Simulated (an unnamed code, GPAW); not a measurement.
## Energy-loss spectra of GeS2 (model structure) at finite momentum

What would EELS show for GeS2 (model structure) at finite q? The cell was made here by substitution or stacking, whether or not such a phase is known. The cell is first relaxed with the unnamed code.

Calculated with GPAW 26.7.0; DFT, PBE, plane-wave PAW (GPAW data sets), scalar-relativistic, RPA, finite momentum transfer.

### 1. Starting point

The cell holds 3 atoms: 1 Ge and 2 S. Its edges and angles: a = 3.496 Å, b = 3.496 Å, c = 29.358 Å, α = 90.0°, β = 90.0°, γ = 120.0°. All Sn replaced by Ge in a single layer of SnS2. Vacuum lies along c. The height across the vacuum is the one that the program set for its solve, not the one typed.

### 2. Relaxation

Spectra hang on bond lengths, so the cell is first brought to its minimum.

This step: DFT, PBE, plane-wave PAW, default files, scalar-relativistic, relaxation (unnamed code).

File input.yaml:

```yaml
crystal:
  lattice:
    - [3.495740919, 0.0, 0.0]
    - [-1.7478704595, 3.0274004409, 0.0]
    - [0.0, 0.0, 18.92206428]
  atoms:
    - { symbol: Ge, position: [0.0, 0.0, 0.5] }
    - { symbol: S, position: [0.6666666667, 0.3333333333, 0.57342993] }
    - { symbol: S, position: [0.3333333333, 0.6666666667, 0.42657007] }
  periodic: [true, true, false]
kpoints:
  mp_grid: { grid: [7, 7, 1] }
scf:
  occupations: { method: fermi_dirac, width: 0.05 }
hamiltonian:
  xc: pbe
output:
  forces: true
  stress: true
relax:
  f_tol: 0.02
  max_steps: 50
  cell: {}
```

Command:

```sh
dft run input.yaml --threads 1 --pin off --max-ram 4096MiB --backend cpu --events-out ev --progress --plain --runs-dir out
```

Numbers of over 12 decimals in the logs are rounded to 6 here.

What it wrote:

```text
[...]
F+E_penalty+E_count = -6099.70483917 eV   max|allowed force component| = 5.801e-3 eV/Å   (the final SCF, on the basis selected at the relaxed cell)
  cell:  # Å, volume = 302.1016 Å³
    - [3.447066, 0.0, 0]
    - [-1.723533, 2.985247, 0]
    - [0, 0, 29.357783]
  atoms:
    - { symbol: Ge, position: [0, 0.0, 0.322267] }
    - { symbol: S, position: [0.666667, 0.333333, 0.369814] }
    - { symbol: S, position: [0.333333, 0.666667, 0.274719] }
[key lines of the parts left out:]
SCF converged after 7 iterations
Free energy (F): -6099.704839 eV
Fermi energy:    -6.034277 eV
P = ½ c Tr σ = -0.0282 N/m
```

The job ended after 11 s (1 thread of Arm Neoverse V2, shared host; peak memory 0.44 GiB).

With the open boundary the program solves in a cell lengthened to 29.4 Å along the normal; volumes below are of that cell.

Relaxation path:

| step | energy less that of the first step (eV) | largest force component (eV/Å) | volume (Å³) |
| --- | --- | --- | --- |
| 1 | 0.0000 | 0.0723 | 310.69 |
| 2 | -0.0118 | 0.1791 | 302.89 |
| 3 | -0.0024 | 0.3843 | 299.76 |
| 4 | -0.0145 | 0.0058 | 302.10 |
| 5* | -0.0143 | 0.0058 | 302.10 |

Relaxation steps marked * repeat the geometry before them on a plane-wave basis chosen anew for their cell, so energy and pressure can jump there. Relaxation step 3 was tried and not accepted.

Forces are held to the 12 operations that the run works with; a distortion that breaks them can't arise in this run.

| cell as run | before | after | change |
| --- | --- | --- | --- |
| a (Å) | 3.496 | 3.447 | -1.4 % |
| b (Å) | 3.496 | 3.447 | -1.4 % |

The relaxed structure:

```cif
data_structure
_symmetry_space_group_name_H-M 'P 1'
_symmetry_Int_Tables_number 1
_cell_length_a 3.4471
_cell_length_b 3.4471
_cell_length_c 29.3578
_cell_angle_alpha 90.000
_cell_angle_beta 90.000
_cell_angle_gamma 120.000
_cell_volume 302.10
loop_
_atom_site_label
_atom_site_type_symbol
_atom_site_fract_x
_atom_site_fract_y
_atom_site_fract_z
_atom_site_occupancy
Ge1 Ge 0.00000 0.00000 0.32227 1
S2 S 0.66667 0.33333 0.36981 1
S3 S 0.33333 0.66667 0.27472 1
```

The relaxation ends with a largest force component of 0.0058 eV/Å.

### 3. Ground state

The self-consistent density comes first; it also tells whether there is a gap, which decides the occupations and the need for a Drude term.

This step: DFT, PBE, plane-wave PAW (GPAW data sets), scalar-relativistic, ground state (GPAW 26.7.0).

The cell differs from the one that the last finished run ended in (c 29.358 → 18.922 Å).

File gs.py:

```python
from ase import Atoms
from ase.dft.bandgap import bandgap
from gpaw import GPAW, PW, FermiDirac

atoms = Atoms(['Ge', 'S', 'S'],
              cell=[[3.447065999349, 0.000000000029, 0.000000000000],
                    [-1.723532999699, 2.985246723943, 0.000000000000],
                    [0.000000000000, 0.000000000000, 18.922064280000]],
              scaled_positions=[[1.000000000000, 1.000000000000, 0.500000000000],
                                [0.666666666667, 0.333333333333, 0.573769893500],
                                [0.333333333333, 0.666666666667, 0.426230106500]],
              pbc=[True, True, False])
atoms.calc = GPAW(mode=PW(450), xc='PBE', kpts={'size': (8, 8, 1), 'gamma': True},
                  occupations=FermiDirac(0.05), maxiter=150, txt='gs.txt')
print('energy (eV)', atoms.get_potential_energy())
print('Fermi level (eV)', atoms.calc.get_fermi_level())
print('valence electrons', atoms.calc.get_number_of_electrons())
print('gap (eV)', bandgap(atoms.calc, output=None)[0])
print('direct gap (eV)', bandgap(atoms.calc, direct=True, output=None)[0])
atoms.calc.write('gs.gpw')
```

Command:

```sh
OMP_NUM_THREADS=1 python gs.py
```

What it wrote:

```text
__  _  _
 | _ |_)|_||  |
 |__||  | ||/\| - 26.7.0

Versions:
  Python: 3.12.14
  ASE:    3.29.0
  Numpy:  2.5.5
  Scipy:  1.18.1
  Libxc:  7.0.0

Input parameters:
  mode=PW(ecut=450.000000),
  kpts=MonkhorstPack(size=(8, 8, 1), gamma=True),
  maxiter=150,
  occupations=Occupations(name='fermi-dirac', width=0.05, fixmagmom=False),
  xc=XC(name='PBE')

Diagonalizing LCAO Hamiltonian
Converting LCAO to pw mode

[...]
|         10 |         1.886 |     0.000 |
|         11 |         1.886 |     0.000 |

Gap: 0.737 eV
Transition (v -> c):
  (s=0, k=1, n=7, [0.12, 0.00, 0.00]) -> (s=0, k=9, n=8, [0.50, 0.50, 0.00])
Direct/indirect transitions are different
Direct gap: 1.160 eV
Transition at: (s=0, k=9, n=7, [0.50, 0.50, 0.00])
vacuum-level: 3.491  # V

--- standard output ---
energy (eV) -13.324785
Fermi level (eV) -2.596519
valence electrons 16.0
gap (eV) 0.737063
direct gap (eV) 1.159883
[key lines of the parts left out:]
Converged in 10 steps
Free energy:     -13.324822
dipole moment: (16.769560, -9.681786, 0.000591)  # |e|*Ang
```

This step gave:

| Item | Value |
| --- | --- |
| energy | -13.32 eV |
| Fermi energy | -2.597 eV |
| gap on the k-mesh | 0.7371 eV |
| direct gap on the mesh | 1.160 eV |
| electrons | 16 |

There is a gap, 0.74 eV on this mesh (points off the mesh can give less).

### 4. Bands for the response

At the fixed density, many empty bands are solved on the mesh of the response, since the spectrum sums over them.

This step: DFT, PBE, plane-wave PAW (GPAW data sets), scalar-relativistic, bands at fixed density (GPAW 26.7.0).

File nscf.py:

```python
from ase.dft.bandgap import bandgap
from gpaw import GPAW, FermiDirac

calc = GPAW('gs.gpw').fixed_density(kpts={'size': (24, 24, 1), 'gamma': True}, nbands=49, convergence={'bands': 43},
                                    occupations=FermiDirac(0.001), txt='nscf.txt')
print('gap (eV)', bandgap(calc, output=None)[0])
print('direct gap (eV)', bandgap(calc, direct=True, output=None)[0])
print('top band over the Fermi level (eV)', min(calc.get_eigenvalues(kpt=k)[42] for k in range(len(calc.get_ibz_k_points()))) - calc.get_fermi_level())
calc.write('full.gpw', mode='all')
```

Command:

```sh
OMP_NUM_THREADS=1 python nscf.py
```

What it wrote:

```text
Diagonalizing LCAO Hamiltonian
Converting LCAO to pw mode
convergence criteria:
- Maximum integral of absolute [eigenst]ate change: 4e-08 eV^2 / valence electron
maximum number of iterations: 150

SCF iterations
|iter     |      energy | eigst |  dens |
|iter:   1||             | +3.63 |       |
|iter:   2||             | +2.27 |       |
|iter:   3||             | +1.26 |       |
[...]
|iter:  15||             | -6.78 |       |
|iter:  16||             | -7.19 |       |
|iter:  17||             | -7.53c|       |
SCF steps: 17
  __  _  _
 | _ |_)|_||  |
 |__||  | ||/\| - 26.7.0

Versions:
  Python: 3.12.14
  ASE:    3.29.0
  Numpy:  2.5.5
  Scipy:  1.18.1
  Libxc:  7.0.0

Input parameters:
  mode=PW(ecut=450.000000),
  convergence={'bands': 43},
  gpts=array([18, 18, 96]),
  kpts=MonkhorstPack(size=(24, 24, 1), gamma=True),
  maxiter=150,
  nbands=49,
  occupations=Occupations(name='fermi-dirac', width=0.001, fixmagmom=False),
  parallel={},
  xc=XC(name='PBE')

--- standard output ---
gap (eV) 0.737063
direct gap (eV) 1.159883
top band over the Fermi level (eV) 19.058907
```

### 5. Loss at finite momentum

At finite momentum transfer the loss function −Im 1/ε shows plasmons and single-particle transitions.

This step: DFT, PBE, plane-wave PAW (GPAW data sets), scalar-relativistic, RPA, finite momentum transfer (GPAW 26.7.0).

File eels.py:

```python
import numpy as np
from gpaw.response.df import DielectricFunction

df = DielectricFunction('full.gpw', frequencies={'type': 'nonlinear', 'domega0': 0.03, 'omega2': 8},
                        ecut=30,
                        eta=0.1,
                        nbands=43,
                        truncation='2D',
                        txt='df.txt')
for i, q_c in enumerate([[0.0833333333, 0.0000000000, 0.0000000000], [0.1666666667, 0.0000000000, 0.0000000000], [0.3333333333, 0.0000000000, 0.0000000000], [0.5000000000, 0.0000000000, 0.0000000000], [0.7500000000, 0.0000000000, 0.0000000000], [1.0000000000, 0.0000000000, 0.0000000000]]):
    df.get_eels_spectrum(xc='RPA', q_c=np.array(q_c), filename=f'eels_{i}.csv')
```

Command:

```sh
OMP_NUM_THREADS=1 python eels.py
```

What it wrote:

```text
Using integrator: PointIntegrator
NonLinearFrequencyDescriptor(from 0.000 to 37.258 eV, 425 points)
Nonperiodic BCs:  [False False  True]
Using integrator: PointIntegrator
NonLinearFrequencyDescriptor(from 0.000 to 37.258 eV, 425 points)
Nonperiodic BCs:  [False False  True]

Calculating chi0 body with:
    Ground state adapter containing:
    Number of spins: 1
    Number of kpoints: 576
    Number of irreducible kpoints: 61
    Number of completely occupied states: 8
    Number of partially occupied states: 8

    Linear response parametrization:
    q_c: [0.0833333333, 0.0, 0.0]
    Number of frequency points: 425
    Planewave cutoff: 30.0
    Number of bands: 43
    Number of planewaves: 83
    Broadening (eta): 0.1

Integrating chi0 body.

Symmetries of q_c:
    Direct symmetries (Uq -> q): 2
    Indirect symmetries (TUq -> q): 0
In total 2 allowed symmetries.

300 groups of equivalent kpoints. 47.916667% reduction.

Integral kind: spectral function
```

This step gave:

* centre of weight of the strongest loss peak in the window: 11.90 eV

The loss function −Im 1/ε(q,E) has structure finer than the step of the table below, so its rows give means over 0.5 eV, whole bins alone (the curve runs from 0 to 19.0 eV). Peaks (eV: height): q = 0.18 Å⁻¹ 8.45: 0.957, 12.02: 1.25; q = 0.35 Å⁻¹ 8.64: 0.478, 16.23: 0.831; q = 0.70 Å⁻¹ 9.48: 0.213; q = 1.05 Å⁻¹ 3.76: 0.0458, 8.58: 0.129, 11.48: 0.149; q = 1.58 Å⁻¹ 14.68: 0.124.

The momentum lies along (0.87, 0.50, 0.00); shown as far as the bands summed reach, 19 eV; for a sheet the height is as the program scales it. Table of loss function −Im 1/ε(q,E) by energy loss; means over each step:

| energy loss (eV) | q = 0.18 Å⁻¹ | q = 0.35 Å⁻¹ | q = 0.70 Å⁻¹ | q = 1.05 Å⁻¹ | q = 1.58 Å⁻¹ |
| --- | --- | --- | --- | --- | --- |
| 0.5 | 0.00118 | 5.6e-4 | 3.5e-4 | 3.0e-4 | 1.8e-4 |
| 1.0 | 0.00343 | 0.00157 | 9.4e-4 | 0.00112 | 5.6e-4 |
| 1.5 | 0.0154 | 0.00567 | 0.00352 | 0.00368 | 0.00249 |
| 2.0 | 0.0281 | 0.0127 | 0.0106 | 0.00841 | 0.00501 |
| 2.5 | 0.0388 | 0.0230 | 0.0163 | 0.0126 | 0.00722 |
| 3.0 | 0.0623 | 0.0382 | 0.0266 | 0.0182 | 0.00954 |
| 3.5 | 0.0818 | 0.0481 | 0.0353 | 0.0267 | 0.0126 |
| 4.0 | 0.116 | 0.0354 | 0.0208 | 0.0279 | 0.0133 |
| 4.5 | 0.144 | 0.0526 | 0.0217 | 0.0150 | 0.0178 |
| 5.0 | 0.141 | 0.0601 | 0.0248 | 0.0126 | 0.0227 |
| 5.5 | 0.151 | 0.0585 | 0.0279 | 0.0198 | 0.0199 |
| 6.0 | 0.239 | 0.0706 | 0.0461 | 0.0299 | 0.0262 |
| 6.5 | 0.286 | 0.101 | 0.0568 | 0.0519 | 0.0348 |
| 7.0 | 0.299 | 0.132 | 0.0689 | 0.0785 | 0.0414 |
| 7.5 | 0.447 | 0.176 | 0.0868 | 0.101 | 0.0508 |
| 8.0 | 0.722 | 0.255 | 0.150 | 0.112 | 0.0684 |
| 8.5 | 0.890 | 0.434 | 0.206 | 0.122 | 0.0779 |
| 9.0 | 0.752 | 0.429 | 0.204 | 0.111 | 0.0724 |
| 9.5 | 0.674 | 0.365 | 0.208 | 0.103 | 0.0700 |
| 10.0 | 0.817 | 0.387 | 0.203 | 0.0946 | 0.0695 |
| 10.5 | 0.987 | 0.400 | 0.170 | 0.107 | 0.0686 |
| 11.0 | 1.13 | 0.417 | 0.142 | 0.119 | 0.0757 |
| 11.5 | 1.17 | 0.490 | 0.164 | 0.143 | 0.0944 |
| 12.0 | 1.19 | 0.552 | 0.193 | 0.126 | 0.114 |
| 12.5 | 0.990 | 0.545 | 0.207 | 0.119 | 0.110 |
| 13.0 | 0.929 | 0.550 | 0.199 | 0.148 | 0.109 |
| 13.5 | 0.886 | 0.594 | 0.217 | 0.157 | 0.110 |
| 14.0 | 0.811 | 0.617 | 0.263 | 0.151 | 0.108 |
| 14.5 | 0.831 | 0.646 | 0.270 | 0.149 | 0.116 |
| 15.0 | 0.821 | 0.679 | 0.285 | 0.160 | 0.113 |
| 15.5 | 0.789 | 0.727 | 0.312 | 0.171 | 0.101 |
| 16.0 | 0.667 | 0.790 | 0.320 | 0.171 | 0.0951 |
| 16.5 | 0.588 | 0.785 | 0.350 | 0.163 | 0.103 |
| 17.0 | 0.475 | 0.736 | 0.377 | 0.174 | 0.118 |
| 17.5 | 0.400 | 0.636 | 0.407 | 0.182 | 0.119 |
| 18.0 | 0.345 | 0.596 | 0.462 | 0.193 | 0.136 |
| 18.5 | 0.311 | 0.534 | 0.497 | 0.231 | 0.158 |

### 6. Results

| Quantity | Value |
| --- | --- |
| centre of weight of the strongest loss peak in the window (loss at finite momentum, q = 0.17 per Å) | 11.9 eV |

At q = 0.18 Å⁻¹ the loss function has distinct maxima near 8.5 eV, 11.2 eV and 12.0 eV. Heights and fine structure depend on the k-mesh and the broadening typed. The window ends at 19 eV, and stronger loss can lie above it. Excitons are missing, and the PBE gap sets the onset of loss too low as a rule.

[Machine, clock and banner lines and Python warnings are left out of the logs.]

[Logs are printed without paths, hosts, clocks, repeated set-up lines and the standing remarks that a program may print on its own settings, such as how far it seeks lower states.]

[Hosts, paths, dates, database ids (printed as entryN), source tags and the programs' standing remarks are cut or masked in the printed files.]
